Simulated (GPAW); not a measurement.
# Bands by layer and vacuum level of monolayer T-ZrS2

Aim: the bands that angle-resolved photoemission would see on monolayer T-ZrS2, and the vacuum level.

Program: GPAW 26.7.0. Level of theory: DFT, PBEsol, PAW datasets of GPAW, plane waves, scalar-relativistic. Results are calculated unless marked as measured.

## 1. Starting point

The cell holds 3 atoms: 2 S and 1 Zr. Its edges and angles: a = 3.630 Å, b = 3.630 Å, c = 17.916 Å, α = 90.0°, β = 90.0°, γ = 120.0°. It derives from ZrS2. How the cell was made: sheets cut from a layered crystal; 1 sheet; biaxial strain (%): 0. Regions: L1, 1 atom (1 S); L2, 1 atom (1 Zr); L3, 1 atom (1 S). Vacuum lies along c.

As a file:

```cif
data_structure
_symmetry_space_group_name_H-M 'P 1'
_symmetry_Int_Tables_number 1
_cell_length_a 3.6300
_cell_length_b 3.6300
_cell_length_c 17.9156
_cell_angle_alpha 90.000
_cell_angle_beta 90.000
_cell_angle_gamma 120.000
_cell_volume 204.44
loop_
_atom_site_label
_atom_site_type_symbol
_atom_site_fract_x
_atom_site_fract_y
_atom_site_fract_z
_atom_site_occupancy
S1 S 0.33333 0.66667 0.58137 1
Zr2 Zr 0.00000 0.00000 0.50000 1
S3 S 0.66667 0.33333 0.41863 1
```

## 2. Relaxation

Levels and vacuum steps follow bond lengths, so the atoms are relaxed first.

Contents of run.py:

```python
import json
import numpy as np
from ase import Atoms
from ase.parallel import paropen
from gpaw import GPAW, PW, FermiDirac, Mixer, MixerDif, setup_paths
from ase.constraints import FixAtoms
from ase.optimize import BFGS

setup_paths.insert(0, '.')
atoms = Atoms(['S', 'Zr', 'S'],
              cell=[[3.629999, 0.0, 0.0], [-1.815, 3.143671, 0.0], [0.0, 0.0, 17.91564]],
              scaled_positions=[[0.333333, 0.666667, 0.581371], [0.0, 0.0, 0.5], [0.666667, 0.333333, 0.418629]],
              pbc=(True, True, True))
params = dict(mode=PW(420),
              xc='PBEsol',
              kpts={'size': (6, 6, 1), 'gamma': True},
              occupations=FermiDirac(0.02),
              nbands=-8,
              maxiter=200,
              txt='gs.txt',
              mixer=Mixer(0.05, 8, 80))
atoms.calc = calc = GPAW(**params)
opt = BFGS(atoms, trajectory='relax.traj', logfile='relax.log')
done = opt.run(fmax=0.03, steps=45)
atoms.get_potential_energy()
ef = calc.get_fermi_level()
nk, ns = len(calc.get_ibz_k_points()), calc.get_number_of_spins()
out = dict(free=atoms.get_potential_energy(force_consistent=True), ef=ef, nel=calc.get_number_of_electrons(), cell=atoms.cell[:], frac=atoms.get_scaled_positions(wrap=False),
           eig=[[calc.get_eigenvalues(k, s) for k in range(nk)] for s in range(ns)], forces=atoms.get_forces(apply_constraint=False), done=bool(done))
out['v'] = calc.get_electrostatic_potential().mean(axis=(0, 1))
with paropen('out.json', 'w') as f:
    json.dump(out, f, default=lambda a: a.tolist())
```

Launch:

```console
$ gpaw-setup -f PBEsol S > setup.log
$ gpaw-setup -f PBEsol Zr > setup.log
$ OMP_NUM_THREADS=1 mpirun -n 2 gpaw python run.py > run.log
```

Numbers of over 12 decimals in the logs are rounded to 6 here.

What it wrote:

```text
__  _  _
 | _ |_)|_||  |
 |__||  | ||/\| - 26.7.0

units:  Angstrom and eV
cores:  2
OpenMP: True

Versions:

Paths:
        _gpaw.cpython-312-x86_64-linux-gnu.so

Git-hashes:

OMP_NUM_THREADS: 1

Environment variables:
  GPAW_CPUPY:          False
  GPAW_DEBUG:          False
  GPAW_MPI_BACKEND:    cgpaw
  GPAW_MPI_OPTIONS:    None
  GPAW_NO_C_EXTENSION: False
  GPAW_NO_GPU_MPI:     False
  GPAW_TRACE:          False
  GPAW_USE_GPUS:       False

Input parameters:
  mode=PW(ecut=420.0),
  kpts=MonkhorstPack(size=(6, 6, 1), gamma=True),
  maxiter=200,
  mixer=Pulay(name='pulay', nmaxold=8, beta=0.05, weight=80, sigma=0.015, g_ss=None),
  nbands=-8,
  occupations=Occupations(name='fermi-dirac', width=0.02, fixmagmom=False),
  xc=XC(name='PBEsol')

Diagonalizing LCAO Hamiltonian
Converting LCAO to pw mode

         S

       Zr
            S

Atoms  # Å, Bohr magnetons
|   | symbol |         x |        y |         z |    initial magnetic moments |
|---|--------|-----------|----------|-----------|-----------------------------|
| 0 |      S | -0.000002 | 2.095782 | 10.415634 | ( 0.0000,  0.0000,  0.0000) |
| 1 |     Zr |  0.000000 | 0.000000 |  8.957820 | ( 0.0000,  0.0000,  0.0000) |
| 2 |      S |  1.815001 | 1.047889 |  7.500006 | ( 0.0000,  0.0000,  0.0000) |

Unit cell  # Å
| periodic |         x |        y |         z |   lengths |     angles |
|----------|-----------|----------|-----------|-----------|------------|
|      yes |  3.629999 | 0.000000 |  0.000000 |  3.629999 |  90.000000 |
|      yes | -1.815000 | 3.143671 |  0.000000 |  3.629999 |  90.000000 |
|      yes |  0.000000 | 0.000000 | 17.915640 | 17.915640 | 120.000010 |

Number of symmetries: 2
Symmetry operations  # r_c * U_cc + t_c -> r_c
|   | kind |            matrix            |
|---|------|------------------------------|
| 0 |  E   |  1, 0, 0,  0, 1, 0,  0, 0, 1 |
| 1 |  i   | -1, 0, 0,  0,-1, 0,  0, 0,-1 |

BZ-sampling:
  Number of BZ points: 36
  Number of IBZ points: 20

  Monkhorst-Pack size: [6, 6, 1]
  Monkhorst-Pack shift: [0.083333, 0.083333, 0.0]

K-points  # in reciprocal-cell coordinates
|     |                                coordinates |     weight |
|-----|--------------------------------------------|------------|
|   0 | (  0.00000000,   0.00000000,   0.00000000) | 0.02777778 |
|   1 | (  0.00000000,   0.16666667,   0.00000000) | 0.05555556 |
|   2 | (  0.00000000,   0.33333333,   0.00000000) | 0.05555556 |
|   3 | (  0.00000000,   0.50000000,   0.00000000) | 0.02777778 |
|   4 | (  0.16666667,  -0.33333333,   0.00000000) | 0.05555556 |
|   5 | (  0.16666667,  -0.16666667,   0.00000000) | 0.05555556 |
|   6 | (  0.16666667,   0.00000000,   0.00000000) | 0.05555556 |
|   7 | (  0.16666667,   0.16666667,   0.00000000) | 0.05555556 |
|   8 | (  0.16666667,   0.33333333,   0.00000000) | 0.05555556 |
|   9 | (  0.16666667,   0.50000000,   0.00000000) | 0.05555556 |
| ... |                                            |            |
|  19 | (  0.50000000,   0.50000000,   0.00000000) | 0.02777778 |

Plane wave coefficients: 4062
Cutoff: 420.0 eV

Spin-components: 1 (collinear spins)
Bands:           20
Projectors:      16
Spin-degeneracy: 2
Datatype:        complex128

  Storage: CPU
  Wave functions: 25_107_200 bytes (12_553_600 per core)
  Projectors: 28_873_280 bytes (14_436_640 per core)

Parallelization:
  kpt:    2
  domain: 1
  band:   1

Density:
  Valence electrons: 24.0
  Components: 1
  Grid points: [18 18 90]
  Charge: 0.0  # |e|

Potential:
  Grid points: [18 18 90]

species:
  S:
    name:    Sulfur
    Z:       16.0
    valence: 6
    core:    10
    charge:  0.0  # [|e|]
    compensation charges:
      type: gauss
      rc: 0.24  # [Å]
      lmax: 2
    cutoffs:
      filter: 1.77  # [Å]
      core: 1.66  # [Å]
    projectors
    | kind |    occ | energy [eV] | rcut [Å] |
    |------|--------|-------------|----------|
    |   3s |  2.000 |     -17.192 |    0.974 |
    |   3p |  4.000 |      -6.978 |    0.979 |
    |    s |        |      10.020 |    0.974 |
    |    p |        |      20.234 |    0.979 |
    |    d |        |       0.000 |    0.900 |

    Using partial waves for S as LCAO basis

  Zr:
    name:    Zirconium
    Z:       40.0
    valence: 12
    core:    28
    charge:  0.0  # [|e|]
    compensation charges:
      type: gauss
      rc: 0.40  # [Å]
      lmax: 2
    cutoffs:
      filter: 2.39  # [Å]
      core: 1.59  # [Å]
    projectors
    | kind |    occ | energy [eV] | rcut [Å] |
    |------|--------|-------------|----------|
    |   4s |  2.000 |     -54.429 |    1.323 |
    |   5s |  2.000 |      -4.463 |    1.323 |
    |   4p |  6.000 |     -32.434 |    1.334 |
    |   5p |  0.000 |      -1.454 |    1.334 |
    |   4d |  2.000 |      -3.613 |    1.244 |
    |    d |        |      23.598 |    1.244 |

    Using partial waves for Zr as LCAO basis

Reference energy: -119518.249540  # eV

eigensolver:
  PPCG
  Converge bands: occupied
  niter=2

density mixing:
  Pulay-Mixer
  Linear mixing parameters: 0.05
  Old densities: 8
  Fourier metric: weight=80, sigma=0.015

occupation numbers:
  Fermi-Dirac:
    width: 0.0200  # eV

poisson solver:
  ecut: 3360.0  # eV

xc functional:
  name: PBEsol with 2 nearest neighbor stencil

Initialization done in: 2.631 s

convergence criteria:
- Maximum [total energy] change in last 3 cyles: 0.0005 eV / valence electron
- Maximum integral of absolute [dens]ity change: 0.0001 electrons / valence electron
- Maximum integral of absolute [eigenst]ate change: 4e-08 eV^2 / valence electron
maximum number of iterations: 200

SCF iterations
|iter     |     time |      energy | eigst |  dens |
|---------|----------|-------------|-------|-------|
|iter:   1|          |  -22.001429 | +0.35 |       |
|iter:   2|          |  -21.875239 | -1.29 | -1.05 |
|iter:   3|          |  -21.364295 | -1.30 | -1.09 |
|iter:   4|          |  -21.322678 | -2.25 | -1.39 |
|iter:   5|          |  -21.303618 | -2.19 | -1.49 |
|iter:   6|          |  -21.328535 | -2.32 | -1.73 |
|iter:   7|          |  -21.301898 | -2.49 | -1.86 |
|iter:   8|          |  -21.301902 | -3.96 | -2.76 |
|iter:   9|          |  -21.301783c| -4.18 | -2.88 |
|iter:  10|          |  -21.301762c| -5.38 | -3.26 |
|iter:  11|          |  -21.301759c| -5.82 | -3.55 |
|iter:  12|          |  -21.301759c| -6.54 | -3.96 |
|iter:  13|          |  -21.301759c| -7.50c| -4.49c|

Converged in 13 steps
SCF loop duration: 16.511 s (1.270 s/step)
Energy contributions relative to reference atoms: (reference = -119518.249540)

Energy contributions:
  Kinetic:          18.057111
[...]
|iter:   5|          |  -21.302212c| -5.85 | -3.83 |
|iter:   6|          |  -21.302208c| -6.07 | -3.82 |
|iter:   7|          |  -21.302207c| -7.23 | -4.08c|
|iter:   8|          |  -21.302207c| -7.33 | -4.30c|
|iter:   9|          |  -21.302207c| -7.64c| -4.94c|

Converged in 9 steps
SCF loop duration: 11.566 s (1.285 s/step)
Energy contributions relative to reference atoms: (reference = -119518.249540)

Energy contributions:
  Kinetic:          18.220229
  Coulomb:         -21.566422
  Zero:              0.270944
  External:          0.000000
  Xc:              -18.226958
  Entropy:          -0.000000
  Spinorbit:         0.000000
  ----------------------------
  Free energy:     -21.302207
  Extrapolated:    -21.302207

dipole moment: (-6.632338, -11.487549, -0.000077)  # |e|*Ang

Fermi level: -2.062
Eigenvalues  # (at kpt = [0.000, 0.000, 0.000])
| band index |      eig [eV] | occ [0-2] |
|------------|---------------|-----------|
[...]
|        ... |               |           |
[...]
Gap: 0.997 eV
Transition (v -> c):
  (s=0, k=0, n=11, [0.00, 0.00, 0.00]) -> (s=0, k=19, n=12, [0.50, 0.50, 0.00])
Direct/indirect transitions are different
Direct gap: 1.603 eV
Transition at: (s=0, k=0, n=11, [0.00, 0.00, 0.00])

Forces  # eV/Ang
|        x |        y |        z |
|----------|----------|----------|
|  0.00002 |  0.00001 | -0.11264 |  # S    0
|  0.00000 |  0.00000 |  0.00000 |  # Zr   1
| -0.00002 | -0.00001 |  0.11264 |  # S    2

Force computation time: 0.101  # s

         S

       Zr
            S

Atoms  # Å, Bohr magnetons
|   | symbol |         x |         y |         z |    initial magnetic moments |
|---|--------|-----------|-----------|-----------|-----------------------------|
| 0 |      S | -0.000001 |  2.095783 | 10.400407 | ( 0.0000,  0.0000,  0.0000) |
| 1 |     Zr | -0.000000 | -0.000000 |  8.957820 | ( 0.0000,  0.0000,  0.0000) |
| 2 |      S |  1.815000 |  1.047888 |  7.515233 | ( 0.0000,  0.0000,  0.0000) |

Unit cell  # Å
| periodic |         x |        y |         z |   lengths |     angles |
|----------|-----------|----------|-----------|-----------|------------|
|      yes |  3.629999 | 0.000000 |  0.000000 |  3.629999 |  90.000000 |
|      yes | -1.815000 | 3.143671 |  0.000000 |  3.629999 |  90.000000 |
|      yes |  0.000000 | 0.000000 | 17.915640 | 17.915640 | 120.000010 |

Initialization done in: 0.285 s

convergence criteria:
- Maximum [total energy] change in last 3 cyles: 0.0005 eV / valence electron
- Maximum integral of absolute [dens]ity change: 0.0001 electrons / valence electron
- Maximum integral of absolute [eigenst]ate change: 4e-08 eV^2 / valence electron
maximum number of iterations: 200

SCF iterations
|iter     |     time |      energy | eigst |  dens |
|---------|----------|-------------|-------|-------|
|iter:   1|          |  -21.313482c| -2.52 |       |
|iter:   2|          |  -21.311119c| -4.22 | -2.31 |
|iter:   3|          |  -21.305268c| -2.85 | -2.39 |
|iter:   4|          |  -21.304577c| -4.51 | -2.72 |
|iter:   5|          |  -21.303447c| -4.14 | -2.97 |
|iter:   6|          |  -21.303194c| -4.41 | -2.96 |
|iter:   7|          |  -21.303167c| -5.75 | -3.29 |
|iter:   8|          |  -21.303156c| -5.73 | -3.45 |
|iter:   9|          |  -21.303156c| -6.80 | -4.07c|
|iter:  10|          |  -21.303156c| -7.75c| -4.28c|

Converged in 10 steps
SCF loop duration: 13.964 s (1.396 s/step)
Energy contributions relative to reference atoms: (reference = -119518.249540)

Energy contributions:
  Kinetic:          19.415635
  Coulomb:         -22.521886
  Zero:              0.268255
  External:          0.000000
  Xc:              -18.465160
  Entropy:          -0.000000
  Spinorbit:         0.000000
  ----------------------------
  Free energy:     -21.303156
  Extrapolated:    -21.303156

dipole moment: (-6.631949, -11.486875, -0.000069)  # |e|*Ang

Fermi level: -2.007
Eigenvalues  # (at kpt = [0.000, 0.000, 0.000])
| band index |      eig [eV] | occ [0-2] |
|------------|---------------|-----------|
[...]
|        ... |               |           |
[...]
Gap: 1.039 eV
Transition (v -> c):
  (s=0, k=0, n=11, [0.00, 0.00, 0.00]) -> (s=0, k=19, n=12, [0.50, 0.50, 0.00])
Direct/indirect transitions are different
Direct gap: 1.607 eV
Transition at: (s=0, k=0, n=11, [0.00, 0.00, 0.00])

Forces  # eV/Ang
|        x |        y |        z |
|----------|----------|----------|
|  0.00000 |  0.00000 |  0.04904 |  # S    0
|  0.00000 |  0.00000 |  0.00000 |  # Zr   1
| -0.00000 | -0.00000 | -0.04904 |  # S    2

Force computation time: 0.107  # s

         S

       Zr
            S

Atoms  # Å, Bohr magnetons
|   | symbol |         x |         y |         z |    initial magnetic moments |
|---|--------|-----------|-----------|-----------|-----------------------------|
| 0 |      S | -0.000001 |  2.095783 | 10.404471 | ( 0.0000,  0.0000,  0.0000) |
| 1 |     Zr | -0.000000 | -0.000000 |  8.957820 | ( 0.0000,  0.0000,  0.0000) |
| 2 |      S |  1.815000 |  1.047888 |  7.511169 | ( 0.0000,  0.0000,  0.0000) |

Unit cell  # Å
| periodic |         x |        y |         z |   lengths |     angles |
|----------|-----------|----------|-----------|-----------|------------|
|      yes |  3.629999 | 0.000000 |  0.000000 |  3.629999 |  90.000000 |
|      yes | -1.815000 | 3.143671 |  0.000000 |  3.629999 |  90.000000 |
|      yes |  0.000000 | 0.000000 | 17.915640 | 17.915640 | 120.000010 |

Initialization done in: 0.333 s

convergence criteria:
- Maximum [total energy] change in last 3 cyles: 0.0005 eV / valence electron
- Maximum integral of absolute [dens]ity change: 0.0001 electrons / valence electron
- Maximum integral of absolute [eigenst]ate change: 4e-08 eV^2 / valence electron
maximum number of iterations: 200

SCF iterations
|iter     |     time |      energy | eigst |  dens |
|---------|----------|-------------|-------|-------|
|iter:   1|          |  -21.304218c| -3.58 |       |
|iter:   2|          |  -21.304012c| -5.29 | -2.84 |
|iter:   3|          |  -21.303494c| -3.96 | -2.92 |
|iter:   4|          |  -21.303433c| -5.58 | -3.24 |
|iter:   5|          |  -21.303329c| -5.17 | -3.49 |
|iter:   6|          |  -21.303311c| -5.33 | -3.47 |
|iter:   7|          |  -21.303304c| -6.30 | -3.69 |
|iter:   8|          |  -21.303303c| -6.59 | -3.99 |
|iter:   9|          |  -21.303303c| -7.68c| -4.49c|

Converged in 9 steps
SCF loop duration: 12.770 s (1.419 s/step)
Energy contributions relative to reference atoms: (reference = -119518.249540)

Energy contributions:
  Kinetic:          19.022949
  Coulomb:         -22.204567
  Zero:              0.269234
  External:          0.000000
  Xc:              -18.390920
  Entropy:          -0.000000
  Spinorbit:         0.000000
  ----------------------------
  Free energy:     -21.303303
  Extrapolated:    -21.303303

dipole moment: (-6.632074, -11.487092, 0.000175)  # |e|*Ang

Fermi level: -2.127
Eigenvalues  # (at kpt = [0.000, 0.000, 0.000])
| band index |      eig [eV] | occ [0-2] |
|------------|---------------|-----------|
[...]
|        ... |               |           |
[...]
|         12 |        -1.011 |     0.000 |
|         13 |        -1.011 |     0.000 |
|         14 |        -0.074 |     0.000 |
|         15 |         2.686 |     0.000 |
|         16 |         2.686 |     0.000 |
|         17 |         2.937 |     0.000 |
|         18 |         3.378 |     0.000 |
|         19 |         3.666 |     0.000 |

Gap: 1.026 eV
Transition (v -> c):
  (s=0, k=0, n=11, [0.00, 0.00, 0.00]) -> (s=0, k=19, n=12, [0.50, 0.50, 0.00])
Direct/indirect transitions are different
Direct gap: 1.606 eV
Transition at: (s=0, k=0, n=11, [0.00, 0.00, 0.00])

Forces  # eV/Ang
|        x |        y |        z |
|----------|----------|----------|
|  0.00001 |  0.00000 | -0.00661 |  # S    0
|  0.00000 |  0.00000 |  0.00000 |  # Zr   1
| -0.00001 | -0.00000 |  0.00661 |  # S    2

Force computation time: 0.134  # s
```

Wall time 61 s (2 MPI ranks of Intel Xeon at 2.80GHz (Skylake/Cascade Lake), shared host).

The steps of the relaxation:

```tsv
step	energy less that of the first step (eV)	largest force (eV/Å)
1	0.0000	0.1280
2	-0.0004	0.1126
3	-0.0014	0.0490
4	-0.0015	0.0066
```

The atoms that moved most (Å):

```tsv
atom	dx	dy	dz	length
S1	0.000	0.000	-0.011	0.011
S3	0.000	0.000	0.011	0.011
```

Final coordinates:

```xyz
3
Lattice="3.6300 0.0000 0.0000 -1.8150 3.1437 0.0000 0.0000 0.0000 17.9156" Properties=species:S:1:pos:R:3
S     0.0000    2.0958   10.4045
Zr    0.0000    0.0000    8.9578
S     1.8150    1.0479    7.5112
```

A gap read on the k-mesh alone can miss the band edges.

This step gave:

```
free energy                                                         : -21.30 eV
Fermi energy                                                        : -2.127 eV
gap on the k-mesh                                                   : 1.026 eV
ionisation potential, upper face                                    : 6.376 eV
upper vacuum level less the lowest empty level (Kohn–Sham affinity) : 5.349 eV
ionisation potential, lower face                                    : 6.376 eV
```

The relaxation ends 0.5 meV an atom lower, with a reported largest force of 0.0066 eV/Å.

[end of part 1 of 2]

[Logs are printed without paths, hosts, clocks, repeated set-up lines and the standing remarks that a program may print on its own settings, such as how far it seeks lower states.]

[Hosts, paths, dates, database ids (printed as entryN), source tags and the programs' standing remarks are cut or masked in the printed files.]

[Maps of the electrostatic potential energy from the unnamed code leave out the sawtooth potential of an applied field or a dipole correction, so their vacuum need not be flat; work functions include it.]
